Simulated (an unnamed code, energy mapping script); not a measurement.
# VCl2O monolayer: J from the energies of magnetic orders, part 2 of 2

Aim: the exchange couplings of VCl2O monolayer from the energies of a few collinear orders, and the ordering temperature that they give.

PBE with 15 % exact exchange on V d, ortho-atomic projectors; plane waves, collinear spin, no spin–orbit coupling.

So far. Step 4 (Run 3 (parallel; cell B, 8 atoms)): The run ends ferromagnetic. For each magnetic atom its energy differs from the parallel run of the first cell by 0.55 meV, an error that one common reference would have brought in. Step 5 (Order 4: compensated +−, cell B of 8 atoms): The run ends antiferromagnetic, 3.04 meV a magnetic atom above the parallel order of its cell, a difference that unlike orbital or electronic states can set, not exchange alone.

**6. Order 5: parallel, cell C of 8 atoms**

A new cell needs its own zero of energy.

This run holds the same structure in another cell (a 7.284 → 3.642 Å, b 3.518 → 7.036 Å).

Contents of input.yaml:

```yaml
crystal:
  lattice:
    - [3.64216, 0.0, 0.0]
    - [0.0, 7.035776, 0.0]
    - [0.0, 0.0, 18.329395]
  atoms:
    - { symbol: V, position: [0.5, 0.0, 0.5], spin: 2.0 }
    - { symbol: V, position: [0.5, 0.5, 0.5], spin: 2.0 }
    - { symbol: Cl, position: [0.5, 0.25, 0.409179] }
    - { symbol: Cl, position: [0.5, 0.75, 0.409179] }
    - { symbol: Cl, position: [0.5, 0.25, 0.590821] }
    - { symbol: Cl, position: [0.5, 0.75, 0.590821] }
    - { symbol: O, position: [0.0, 0.0, 0.5] }
    - { symbol: O, position: [0.0, 0.5, 0.5] }
magnetization:
  spin_polarized: true
kpoints:
  mp_grid: { grid: [7, 4, 1] }
hamiltonian:
  xc: pbe
  hubbard:
    sites: [{ species: V, l: d, exx: { coeff: 0.15 } }]
    projectors: ortho-atomic
scf:
  occupations: { method: fermi_dirac, width: 0.05 }
output:
  eigenvalues: true
```

Run with:

```sh
> dft run input.yaml --threads 4 --pin off --max-ram 8192MiB --backend cpu --events-out ev --progress --plain --runs-dir out
```

Numbers of over 12 decimals in the logs are rounded to 6 here.

The log of the run:

```text
[...]
Crystal: 8 atoms, lattice volume = 469.698 Å³
Basis set: ecut = 420 eV, 9131 PW (Γ)
Bands: 43, of which v1, the nominal top of the filled ones, is band 33 counted from 1 (32 counted from 0)
Symmetry: 16 space group operations
[...]
k-points: 12 of 28
[...]
Starting moments: Σ|m| = 4 μB on 2 of 8 sites
[...]
k-point 1 ↑: bands = [... 29 lower, -4.3575, -4.2723, -4.1991, -3.9267, -3.9008, -2.6883, -2.6183, -2.2584, ... 6 higher]
  k-point 2 ↑: bands = [... 29 lower, -4.4874, -4.3159, -4.3159, -3.7853, -3.7853, -2.4271, -2.4271, -2.4172, ... 6 higher]
  k-point 11 ↓: bands = [... 29 lower, -4.8470, -4.7231, -4.7231, -0.5891, -0.5891, -0.3560, -0.3560, -0.1194, ... 6 higher]
Occupation matrices written to <dir>
[key lines of the parts left out:]
SCF converged after 17 iterations
Magnetization: 2.0000 μB (34.0000 up, 32.0000 down)
Free energy (F): -11279.923884 eV
Fermi energy:    -3.262334 eV
```

It took 16 s on 4 threads of Arm Neoverse V1, shared host; peak memory 1.2 GiB.

The run ends ferromagnetic. For each magnetic atom its energy differs from the parallel run of the first cell by 0.73 meV, an error that one common reference would have brought in.

**7. Compensated +− start in cell C (8 atoms)**

This order reverses 2 of the 2 neighbours at 3.52 Å, 0 of the 2 neighbours at 3.64 Å and 4 of the 4 neighbours at 5.06 Å, counted for an average magnetic atom.

Edit input.yaml of step 6 so:

```diff
@@ -7,3 +7,3 @@
     - { symbol: V, position: [0.5, 0.0, 0.5], spin: 2.0 }
-    - { symbol: V, position: [0.5, 0.5, 0.5], spin: 2.0 }
+    - { symbol: V, position: [0.5, 0.5, 0.5], spin: -2.0 }
     - { symbol: Cl, position: [0.5, 0.25, 0.409179] }
```

The log of the run:

```text
[...]
Crystal: 8 atoms, lattice volume = 469.698 Å³
Basis set: ecut = 420 eV, 9131 PW (Γ)
Bands: 43, of which v1, the nominal top of the filled ones, is band 33 counted from 1 (32 counted from 0)
Symmetry: 8 space group operations
[...]
k-points: 12 of 28
[...]
Starting moments: Σ|m| = 4 μB on 2 of 8 sites
[...]
k-point 1 ↑: bands = [... 29 lower, -4.4045, -4.2696, -4.2088, -3.9412, -2.5202, -2.4879, -1.8033, -1.7566, ... 6 higher]
  k-point 2 ↑: bands = [... 29 lower, -4.4337, -4.4241, -4.3194, -3.8187, -2.4436, -2.4202, -1.8367, -1.8082, ... 6 higher]
  k-point 11 ↓: bands = [... 29 lower, -4.8453, -4.7185, -4.7180, -3.9262, -0.8713, -0.6877, -0.6399, -0.6053, ... 6 higher]
Occupation matrices written to <dir>
[key lines of the parts left out:]
SCF converged after 17 iterations
Magnetization: -0.0000 μB (33.0000 up, 33.0000 down)
Free energy (F): -11279.925761 eV
Fermi energy:    -3.191351 eV
```

It took 16 s on 4 threads; peak memory 1.2 GiB; 58 s of CPU time.

The run ends antiferromagnetic, 0.94 meV a magnetic atom below the parallel order of its cell, a difference that unlike orbital or electronic states can set, not exchange alone.

**8. Parallel start in cell D (12 atoms)**

A new cell needs its own zero of energy.

input.yaml, the sections that differ from step 7:

```yaml
crystal:
  lattice:
    - [10.92648, 0.0, 0.0]
    - [0.0, 3.517888, 0.0]
    - [0.0, 0.0, 18.329395]
  atoms:
    - { symbol: V, position: [0.166666667, 0.0, 0.5], spin: 2.0 }
    - { symbol: V, position: [0.5, 0.0, 0.5], spin: 2.0 }
    - { symbol: V, position: [0.833333333, 0.0, 0.5], spin: 2.0 }
    - { symbol: Cl, position: [0.166666667, 0.5, 0.409179] }
    - { symbol: Cl, position: [0.5, 0.5, 0.409179] }
    - { symbol: Cl, position: [0.833333333, 0.5, 0.409179] }
    - { symbol: Cl, position: [0.166666667, 0.5, 0.590821] }
    - { symbol: Cl, position: [0.5, 0.5, 0.590821] }
    - { symbol: Cl, position: [0.833333333, 0.5, 0.590821] }
    - { symbol: O, position: [0.0, 0.0, 0.5] }
    - { symbol: O, position: [0.333333333, 0.0, 0.5] }
    - { symbol: O, position: [0.666666667, 0.0, 0.5] }
kpoints:
  mp_grid: { grid: [3, 7, 1] }
# magnetization, hamiltonian, scf, output: as in step 7
```

The log of the run:

```text
[...]
Crystal: 12 atoms, lattice volume = 704.548 Å³
Basis set: ecut = 420 eV, 13703 PW (Γ)
Bands: 65, of which v1, the nominal top of the filled ones, is band 50 counted from 1 (49 counted from 0)
Symmetry: 24 space group operations
[...]
k-points: 8 of 21
[...]
Starting moments: Σ|m| = 6 μB on 3 of 12 sites
[...]
k-point 1 ↑: bands = [... 46 lower, -4.2903, -4.2340, -4.0383, -4.0383, -3.8691, -2.5937, -2.2300, -1.0323, ... 11 higher]
  k-point 2 ↑: bands = [... 46 lower, -4.4639, -4.3140, -3.9124, -3.9124, -3.7993, -2.4939, -2.3721, -1.0408, ... 11 higher]
  k-point 7 ↓: bands = [... 46 lower, -4.2153, -4.0838, -1.7689, -1.5155, -1.1011, -1.0885, -0.5359, -0.4471, ... 11 higher]
Occupation matrices written to <dir>
[key lines of the parts left out:]
SCF converged after 15 iterations
Magnetization: 3.0000 μB (51.0000 up, 48.0000 down)
Free energy (F): -16919.886441 eV
Fermi energy:    -3.248317 eV
```

Elapsed: 17 s, on 4 threads; peak memory 1.8 GiB.

The run ends ferromagnetic. For each magnetic atom its energy differs from the parallel run of the first cell by 0.52 meV, an error that one common reference would have brought in.

**9. Run 8 (uncompensated ++−; cell D, 12 atoms)**

This order reverses 0 of the 2 neighbours at 3.52 Å, 1.33 of the 2 neighbours at 3.64 Å and 2.67 of the 4 neighbours at 5.06 Å, counted for an average magnetic atom.

Edit input.yaml of step 8 so:

```diff
@@ -8,3 +8,3 @@
     - { symbol: V, position: [0.5, 0.0, 0.5], spin: 2.0 }
-    - { symbol: V, position: [0.833333333, 0.0, 0.5], spin: 2.0 }
+    - { symbol: V, position: [0.833333333, 0.0, 0.5], spin: -2.0 }
     - { symbol: Cl, position: [0.166666667, 0.5, 0.409179] }
```

The log of the run:

```text
[...]
Crystal: 12 atoms, lattice volume = 704.548 Å³
Basis set: ecut = 420 eV, 13703 PW (Γ)
Bands: 65, of which v1, the nominal top of the filled ones, is band 50 counted from 1 (49 counted from 0)
Symmetry: 8 space group operations
[...]
k-points: 8 of 21
[...]
Starting moments: Σ|m| = 6 μB on 3 of 12 sites
[...]
k-point 1 ↑: bands = [... 46 lower, -4.2975, -4.2329, -4.0377, -3.9220, -2.4132, -2.0825, -1.0253, -1.0047, ... 11 higher]
  k-point 2 ↑: bands = [... 46 lower, -4.4412, -4.3520, -3.9118, -3.8390, -2.3292, -2.2204, -1.0469, -0.9974, ... 11 higher]
  k-point 7 ↓: bands = [... 46 lower, -4.2428, -4.1091, -3.9990, -2.0632, -1.8327, -1.2542, -1.2260, -0.6268, ... 11 higher]
Occupation matrices written to <dir>
[key lines of the parts left out:]
SCF converged after 21 iterations
Magnetization: 1.0000 μB (50.0000 up, 49.0000 down)
Free energy (F): -16919.879791 eV
Fermi energy:    -3.163672 eV
```

The job ended after 30 s (4 threads; peak memory 1.8 GiB).

The run ends ferrimagnetic, 2.21 meV a magnetic atom above the parallel order of its cell, a difference that unlike orbital or electronic states can set, not exchange alone.

**10. Parallel start in cell E (12 atoms)**

A new cell needs its own zero of energy.

This run holds the same structure in another cell (a 10.926 → 5.064 Å, b 3.518 → 10.554 Å, γ 90.0 → 46.0°).

input.yaml, the sections that differ from step 9:

```yaml
crystal:
  lattice:
    - [3.64216, 3.517888, 0.0]
    - [0.0, 10.553664, 0.0]
    - [0.0, 0.0, 18.329395]
  atoms:
    - { symbol: V, position: [0.5, 0.833333333, 0.5], spin: 2.0 }
    - { symbol: V, position: [0.5, 0.166666667, 0.5], spin: 2.0 }
    - { symbol: V, position: [0.5, 0.5, 0.5], spin: 2.0 }
    - { symbol: Cl, position: [0.5, 0.0, 0.409179] }
    - { symbol: Cl, position: [0.5, 0.333333333, 0.409179] }
    - { symbol: Cl, position: [0.5, 0.666666667, 0.409179] }
    - { symbol: Cl, position: [0.5, 0.0, 0.590821] }
    - { symbol: Cl, position: [0.5, 0.333333333, 0.590821] }
    - { symbol: Cl, position: [0.5, 0.666666667, 0.590821] }
    - { symbol: O, position: [0.0, 0.0, 0.5] }
    - { symbol: O, position: [0.0, 0.333333333, 0.5] }
    - { symbol: O, position: [0.0, 0.666666667, 0.5] }
kpoints:
  mp_grid: { grid: [7, 4, 1] }
# magnetization, hamiltonian, scf, output: as in step 9
```

The log of the run:

```text
[...]
Crystal: 12 atoms, lattice volume = 704.548 Å³
Basis set: ecut = 420 eV, 13795 PW (Γ)
Bands: 65, of which v1, the nominal top of the filled ones, is band 50 counted from 1 (49 counted from 0)
Symmetry: 12 space group operations
[...]
k-points: 15 of 28
[...]
Starting moments: Σ|m| = 6 μB on 3 of 12 sites
[...]
k-point 1 ↑: bands = [... 46 lower, -4.2687, -4.2606, -4.0668, -4.0195, -3.8728, -2.4573, -2.1105, -1.4973, ... 11 higher]
  k-point 2 ↑: bands = [... 46 lower, -4.1282, -4.0434, -4.0434, -3.9021, -3.9021, -1.9882, -1.9882, -1.9123, ... 11 higher]
  k-point 14 ↓: bands = [... 46 lower, -4.1824, -4.1189, -1.5191, -1.3870, -1.3305, -1.2879, -1.0204, -0.6195, ... 11 higher]
Occupation matrices written to <dir>
[key lines of the parts left out:]
SCF converged after 17 iterations
Magnetization: 3.0000 μB (51.0000 up, 48.0000 down)
Free energy (F): -16919.887997 eV
Fermi energy:    -3.234687 eV
```

It took 42 s on 4 threads; peak memory 2.4 GiB; 2.5 min of CPU time.

The run ends ferromagnetic. For each magnetic atom its energy differs from the parallel run of the first cell by 0.00 meV, an error that one common reference would have brought in.

**11. Order 10: uncompensated ++−, cell E of 12 atoms**

This order reverses 1.33 of the 2 neighbours at 3.52 Å, 1.33 of the 2 neighbours at 3.64 Å and 1.33 of the 4 neighbours at 5.06 Å, counted for an average magnetic atom.

Edit input.yaml of step 10 so:

```diff
@@ -8,3 +8,3 @@
     - { symbol: V, position: [0.5, 0.166666667, 0.5], spin: 2.0 }
-    - { symbol: V, position: [0.5, 0.5, 0.5], spin: 2.0 }
+    - { symbol: V, position: [0.5, 0.5, 0.5], spin: -2.0 }
     - { symbol: Cl, position: [0.5, 0.0, 0.409179] }
```

The log of the run:

```text
[...]
Crystal: 12 atoms, lattice volume = 704.548 Å³
Basis set: ecut = 420 eV, 13795 PW (Γ)
Bands: 65, of which v1, the nominal top of the filled ones, is band 50 counted from 1 (49 counted from 0)
Symmetry: 4 space group operations
[...]
k-points: 15 of 28
[...]
Starting moments: Σ|m| = 6 μB on 3 of 12 sites
[...]
k-point 1 ↑: bands = [... 46 lower, -4.2902, -4.2810, -4.0387, -3.9413, -2.3099, -1.9790, -1.3511, -1.2925, ... 11 higher]
  k-point 2 ↑: bands = [... 46 lower, -4.0843, -4.0601, -4.0081, -3.9177, -2.0033, -1.9150, -1.6763, -1.5783, ... 11 higher]
  k-point 14 ↓: bands = [... 46 lower, -4.1619, -4.1216, -3.9700, -1.8756, -1.8161, -1.3913, -1.3807, -0.9002, ... 11 higher]
Occupation matrices written to <dir>
[key lines of the parts left out:]
SCF converged after 21 iterations
Magnetization: 1.0000 μB (50.0000 up, 49.0000 down)
Free energy (F): -16919.888260 eV
Fermi energy:    -3.176195 eV
```

The job ended after 46 s (4 threads; peak memory 2.4 GiB; 2.8 min of CPU time).

The run ends ferrimagnetic, 0.09 meV a magnetic atom below the parallel order of its cell, a difference that unlike orbital or electronic states can set, not exchange alone.

**12. The fit**

Each energy difference is a sum of couplings weighted by the pairs that the order reverses. A few near shells are fitted to the differences by least squares. Energies are those extrapolated to zero occupation width, not the free energies F.

Energies from the parallel order of the same cell:

```tsv
order	atoms	energy (meV a magnetic atom)	moments (μB)	moments kept as typed	opposed neighbours at 3.52, 3.64, 5.06 Å
parallel in cell A	8	0.00	0.81	yes	0, 0, 0
compensated +− in cell A	8	0.61	0.78	yes	2, 2, 0
parallel in cell B	8	0.00	0.81	yes	0, 0, 0
compensated +− in cell B	8	3.04	0.80	yes	0, 2, 4
parallel in cell C	8	0.00	0.81	yes	0, 0, 0
compensated +− in cell C	8	-0.94	0.79	yes	2, 0, 4
parallel in cell D	12	0.00	0.81	yes	0, 0, 0
uncompensated ++− in cell D	12	2.21	0.80 to 0.81	yes	0, 1.33, 2.67
parallel in cell E	12	0.00	0.81	yes	0, 0, 0
uncompensated ++− in cell E	12	-0.09	0.78 to 0.80	yes	1.33, 1.33, 1.33
```

Couplings from the energies, with E = −Σ J e·e over ordered pairs:

```tsv
pair	distance (Å)	neighbours	J (meV)
V–V	3.52	2	-0.432
V–V	3.64	2	0.584
V–V	5.06	4	0.0983
V–V	7.04	2	-0.284
```

**13. What came out**

| Item | Value |
| --- | --- |
| couplings | not to be trusted |

**Reading.** The warning signs here (open shells started apart) can come from unlike orbital states, and these open shells were not started from one set of occupation matrices, so the fitted couplings are not taken as the crystal's.

[Logs and program files are shortened in this print: banners, set-up blocks, solver, clock and traceback lines can be left out without a mark of their own.]

[Logs are printed without paths, hosts, clocks, repeated set-up lines and the standing remarks that a program may print on its own settings, such as how far it seeks lower states.]

[Hosts, paths, dates, database ids (printed as entryN), source tags and the programs' standing remarks are cut or masked in the printed files.]

[Where a cell is said to come from a database of computed structures, the database is the Materials Project.]
